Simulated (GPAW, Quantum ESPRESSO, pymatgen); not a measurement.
## How much do settings and programs move the PBE cell of Ta?

The experiment: a structure determination of Ta (doi:10.1016/0036-9748(77)90141-7, 1977; from the Crystallography Open Database) gives coordinates of symmetry Im-3m and, in the standard setting, a = 3.3026 Å; the temperature isn't stated. Of 1 other database entry left by a screen for date, conditions and known doubts (one for each paper, copies merged, outliers from papers on other subjects dropped), 1 agrees within 0.3 % on the edges; its volume differs by +0.3 %. The database also has entries of this formula in P-42_1m, P-4 and Fm-3m, which weren't examined. The calculations give a static lattice, without the thermal and zero-point expansion that the measured cell holds, so a cell somewhat smaller than measured can be the better one. The base settings aren't converged: a higher cutoff moves the PBE volume by +0.9 %. Before PBE is judged against this, how far do numerical settings and the program move its result?

Main program and level: Quantum ESPRESSO 7.5; plane-wave DFT, scalar-relativistic, without spin-orbit coupling; levels PBE, program as each step says.

This is a report of a sequence of runs, with most program output left out.

**1. Set-up**

The structure is cubic, space group Im-3m (No. 229). The conventional cell has a = 3.303 Å, b = 3.303 Å, c = 3.303 Å, α = 90.00°, β = 90.00°, γ = 90.00°. Nearest to Ta lie 8 Ta at 2.86 Å.

**2. PBE, the base run (Quantum ESPRESSO, GBRV 1.5 ultrasoft)**

The work starts with PBE at the base settings of this series. The cutoff is 544 eV.

Contents of pw.in:

```
&control
  calculation = 'vc-relax'
  pseudo_dir = './'
  outdir = './tmp'
  disk_io = 'none'
  tstress = .true.
  tprnfor = .true.
  forc_conv_thr = 3.89e-04
  etot_conv_thr = 1.0e-4
  nstep = 60
/
&system
  ibrav = 0
  nat = 1
  ntyp = 1
  ecutwfc = 40
  ecutrho = 240
  occupations = 'smearing'
  smearing = 'fd'
  degauss = 0.00367
/
&electrons
  conv_thr = 5.0e-09
  mixing_beta = 0.4
  electron_maxstep = 120
/
&ions
/
&cell
  press_conv_thr = 0.15
/
ATOMIC_SPECIES
  Ta 180.948 ta_pbe_v1.uspp.F.UPF
CELL_PARAMETERS angstrom
  -1.65128000 1.65128000 1.65128000
  1.65128000 -1.65128000 1.65128000
  1.65128000 1.65128000 -1.65128000
ATOMIC_POSITIONS crystal
  Ta 0.00000000 0.00000000 0.00000000
K_POINTS automatic
  14 14 14 0 0 0
```

Run with:

```sh
> OMP_NUM_THREADS=1 mpirun -n 4 pw.x -nk 4 -in pw.in > pw.x.log
```

Run time: 7.8 s. Hardware: 4 MPI ranks of Arm Neoverse V2, shared host; peak memory 0.23 GiB.

The steps of the relaxation:

```csv
step,energy less that of the first step (eV),largest force (eV/Å),volume (Å³)
1,0.0000,0.0000,18.01
2,-0.0003,0.0000,18.10
3,-0.0003,0.0000,18.10
4,-0.0012,0.0000,18.10
```

```csv
"conventional cell, symmetrised",before,after,change
a (Å),3.303,3.308,+0.2 %
b (Å),3.303,3.308,+0.2 %
c (Å),3.303,3.308,+0.2 %
volume (Å³/atom),18.01,18.10,+0.5 %
```

Final coordinates:

```cif
data_structure
_symmetry_space_group_name_H-M 'P 1'
_symmetry_Int_Tables_number 1
_cell_length_a 2.8647
_cell_length_b 2.8647
_cell_length_c 2.8647
_cell_angle_alpha 109.471
_cell_angle_beta 109.471
_cell_angle_gamma 109.471
_cell_volume 18.10
loop_
_atom_site_label
_atom_site_type_symbol
_atom_site_fract_x
_atom_site_fract_y
_atom_site_fract_z
_atom_site_occupancy
Ta1 Ta 0.00000 0.00000 0.00000 1
```

Quantum ESPRESSO ends a cell relaxation with one calculation on a basis chosen anew, whose energy isn't comparable with those of the walk. The program keeps the symmetry of the start, so no distortion to lower symmetry was tested.

Conventional cell: a = 3.3078 Å (+0.16 %); volume 18.097 Å³ an atom.

PBE: volume error +0.5 %.

**3. PBE, k-mesh 7×7×7**

This run takes the base input with another k-mesh, to see whether the cell has converged in Brillouin-zone sampling.

pw.in: that of step 2 with these lines changed.

```diff
@@ -40,2 +40,2 @@
 K_POINTS automatic
-  14 14 14 0 0 0
+  7 7 7 0 0 0
```

Wall time 3.2 s (4 MPI ranks); peak memory 0.22 GiB.

Conventional cell: a = 3.3108 Å (+0.25 %); volume 18.146 Å³ an atom.

PBE, k-mesh 7×7×7: volume error +0.8 %, against +0.5 % for PBE; the edges move by 0.09 % at most.

**4. PBE, cutoff 735 eV**

This run takes the base input with another plane-wave cutoff, for wavefunctions and density alike. Stress converges more slowly with the basis than energy does, so cells feel a low cutoff first.

pw.in: that of step 3 with these lines changed.

```diff
@@ -15,4 +15,4 @@
   ntyp = 1
-  ecutwfc = 40
-  ecutrho = 240
+  ecutwfc = 54
+  ecutrho = 324
   occupations = 'smearing'
@@ -40,2 +40,2 @@
 K_POINTS automatic
-  7 7 7 0 0 0
+  14 14 14 0 0 0
```

It took 9.7 s on 4 MPI ranks; peak memory 0.28 GiB; 38 s of CPU time.

Conventional cell: a = 3.3175 Å (+0.45 %); volume 18.255 Å³ an atom.

PBE, cutoff 735 eV: volume error +1.4 %, against +0.5 % for PBE; the edges move by 0.29 % at most.

**5. PBE, k-mesh 10×10×10**

pw.in: that of step 4 with these lines changed.

```diff
@@ -15,4 +15,4 @@
   ntyp = 1
-  ecutwfc = 54
-  ecutrho = 324
+  ecutwfc = 40
+  ecutrho = 240
   occupations = 'smearing'
@@ -40,2 +40,2 @@
 K_POINTS automatic
-  14 14 14 0 0 0
+  10 10 10 0 0 0
```

Elapsed: 4.9 s, on 4 MPI ranks; peak memory 0.23 GiB; 19 s of CPU time.

Conventional cell: a = 3.3154 Å (+0.39 %); volume 18.222 Å³ an atom.

PBE, k-mesh 10×10×10: volume error +1.2 %, against +0.5 % for PBE; the edges move by 0.23 % at most.

**6. PBE, k-mesh 18×18×18**

pw.in: that of step 5 with these lines changed.

```diff
@@ -40,2 +40,2 @@
 K_POINTS automatic
-  10 10 10 0 0 0
+  18 18 18 0 0 0
```

The job ended after 13 s (4 MPI ranks; peak memory 0.24 GiB; 53 s of CPU time).

Conventional cell: a = 3.3075 Å (+0.15 %); volume 18.092 Å³ an atom.

PBE, k-mesh 18×18×18: volume error +0.4 %, against +0.5 % for PBE; the edges move by 0.01 % at most.

**7. PBE (GPAW)**

PBE is run once more in GPAW, as an independent check.

Contents of run.py:

```python
from ase import Atoms
from ase.constraints import FixSymmetry
from ase.filters import FrechetCellFilter
from ase.optimize import BFGS
from ase.parallel import parprint
from gpaw import GPAW, PW, FermiDirac

atoms = Atoms(["Ta"],
              cell=[[-1.65128, 1.65128, 1.65128], [1.65128, -1.65128, 1.65128], [1.65128, 1.65128, -1.65128]],
              scaled_positions=[[0.0, 0.0, 0.0]],
              pbc=True)
atoms.calc = GPAW(mode=PW(700), xc="PBE", kpts={"size": (14, 14, 14), "gamma": True},
                  occupations=FermiDirac(0.05), convergence={"density": 1e-6}, maxiter=150, txt="gpaw.txt")
atoms.set_constraint(FixSymmetry(atoms))
opt = BFGS(FrechetCellFilter(atoms), trajectory="relax.traj")
done = opt.run(fmax=0.01, steps=60)
parprint("converged:", done)
parprint("cell:", atoms.cell.cellpar().round(5))
parprint("pressure (GPa): %.3f" % (-atoms.get_stress()[:3].mean() * 160.21766))
```

Run with:

```sh
> OMP_NUM_THREADS=1 mpirun -n 4 gpaw python run.py > run.log
```

Conventional cell: a = 3.3202 Å (+0.53 %); volume 18.301 Å³ an atom.

PBE (GPAW): volume error +1.6 %, against +0.5 % for PBE; the edges move by 0.38 % at most; the base run's own cutoff isn't converged, which accounts for much of it.

**8. PBE (QE, PseudoDojo)**

Quantum ESPRESSO runs PBE again with another set of potentials, PseudoDojo 0.4.1 norm-conserving, and a cutoff of 1143 eV that wasn't tested.

pw.in: that of step 6 with these lines changed.

```diff
@@ -15,4 +15,4 @@
   ntyp = 1
-  ecutwfc = 40
-  ecutrho = 240
+  ecutwfc = 84
+  ecutrho = 336
   occupations = 'smearing'
@@ -32,3 +32,3 @@
 ATOMIC_SPECIES
-  Ta 180.948 ta_pbe_v1.uspp.F.UPF
+  Ta 180.948 Ta.upf
 CELL_PARAMETERS angstrom
@@ -40,2 +40,2 @@
 K_POINTS automatic
-  18 18 18 0 0 0
+  14 14 14 0 0 0
```

Run with:

```sh
> OMP_NUM_THREADS=1 mpirun -n 4 pw.x -nk 4 -in pw.in > pw.x.log
```

It took 13 s on 4 MPI ranks; peak memory 0.21 GiB; 50 s of CPU time.

Conventional cell: a = 3.3188 Å (+0.49 %); volume 18.276 Å³ an atom.

PBE (QE, PseudoDojo): volume error +1.5 %, against +0.5 % for PBE; the edges move by 0.33 % at most; the base run's own cutoff isn't converged, which accounts for much of it.

**9. All runs together**

```csv
run,Δa (%),ΔV (%),wall time
PBE,+0.16,+0.5,7.8 s
"PBE, k-mesh 7×7×7",+0.25,+0.8,3.2 s
"PBE, cutoff 735 eV",+0.45,+1.4,9.7 s
"PBE, k-mesh 10×10×10",+0.39,+1.2,4.9 s
"PBE, k-mesh 18×18×18",+0.15,+0.4,13 s
PBE (GPAW),+0.53,+1.6,—
"PBE (QE, PseudoDojo)",+0.49,+1.5,13 s
```

Quantum ESPRESSO times are on 4 MPI ranks of Arm Neoverse V2, shared host.

**10. Summary of results**

| Item | Value |
| --- | --- |
| measured volume | 18.011 Å³ an atom |
| PBE, base settings | 18.097 Å³ an atom (+0.5 %) |
| range over the runs of the table | +0.4 to +1.6 % |

**Reading.** Among the runs of the table, settings and programs move the PBE volume by 1.1 points at most (PBE (GPAW)) and single edges by 0.38 %, against a volume error of +0.5 % in the base run. A denser mesh and a higher cutoff move no edge by more than 0.30 %, so the base run isn't converged beyond that, and a plateau wasn't shown. The change in volume isn't small beside the error itself, so the nearness to experiment shouldn't be read finely. Across programs and their potentials the volume differs by +1.1 points (PBE (GPAW)) and +1.0 points (PBE (QE, PseudoDojo)); against the run at the higher cutoff the differences are +0.3 and +0.1 points. For PBE (GPAW), the base run's own cutoff isn't converged, which accounts for much of it. For PBE (QE, PseudoDojo), the base run's own cutoff isn't converged, which accounts for much of it. Thermal and zero-point motion add to the measured volume, from a few tenths of a percent in stiff or open networks to a few percent in soft salts, soft metals and crystals of the lightest elements. A static lattice lacks it, so the fair target lies below the measured volume, by an amount that wasn't calculated. The other entries differ from the reference by up to 0.3 % in volume. No run shown here has spin-orbit coupling, which can matter for elements this heavy. The series held 12 more runs that this account leaves out, of which 2 used unsound settings on purpose. Their results may lie outside the ranges given here.

[Logs are printed without paths, hosts, clocks, repeated set-up lines and the standing remarks that a program may print on its own settings, such as how far it seeks lower states.]

[Hosts, paths, dates, database ids (printed as entryN), source tags and the programs' standing remarks are cut or masked in the printed files.]

[Quantum ESPRESSO's closing line is left out.]
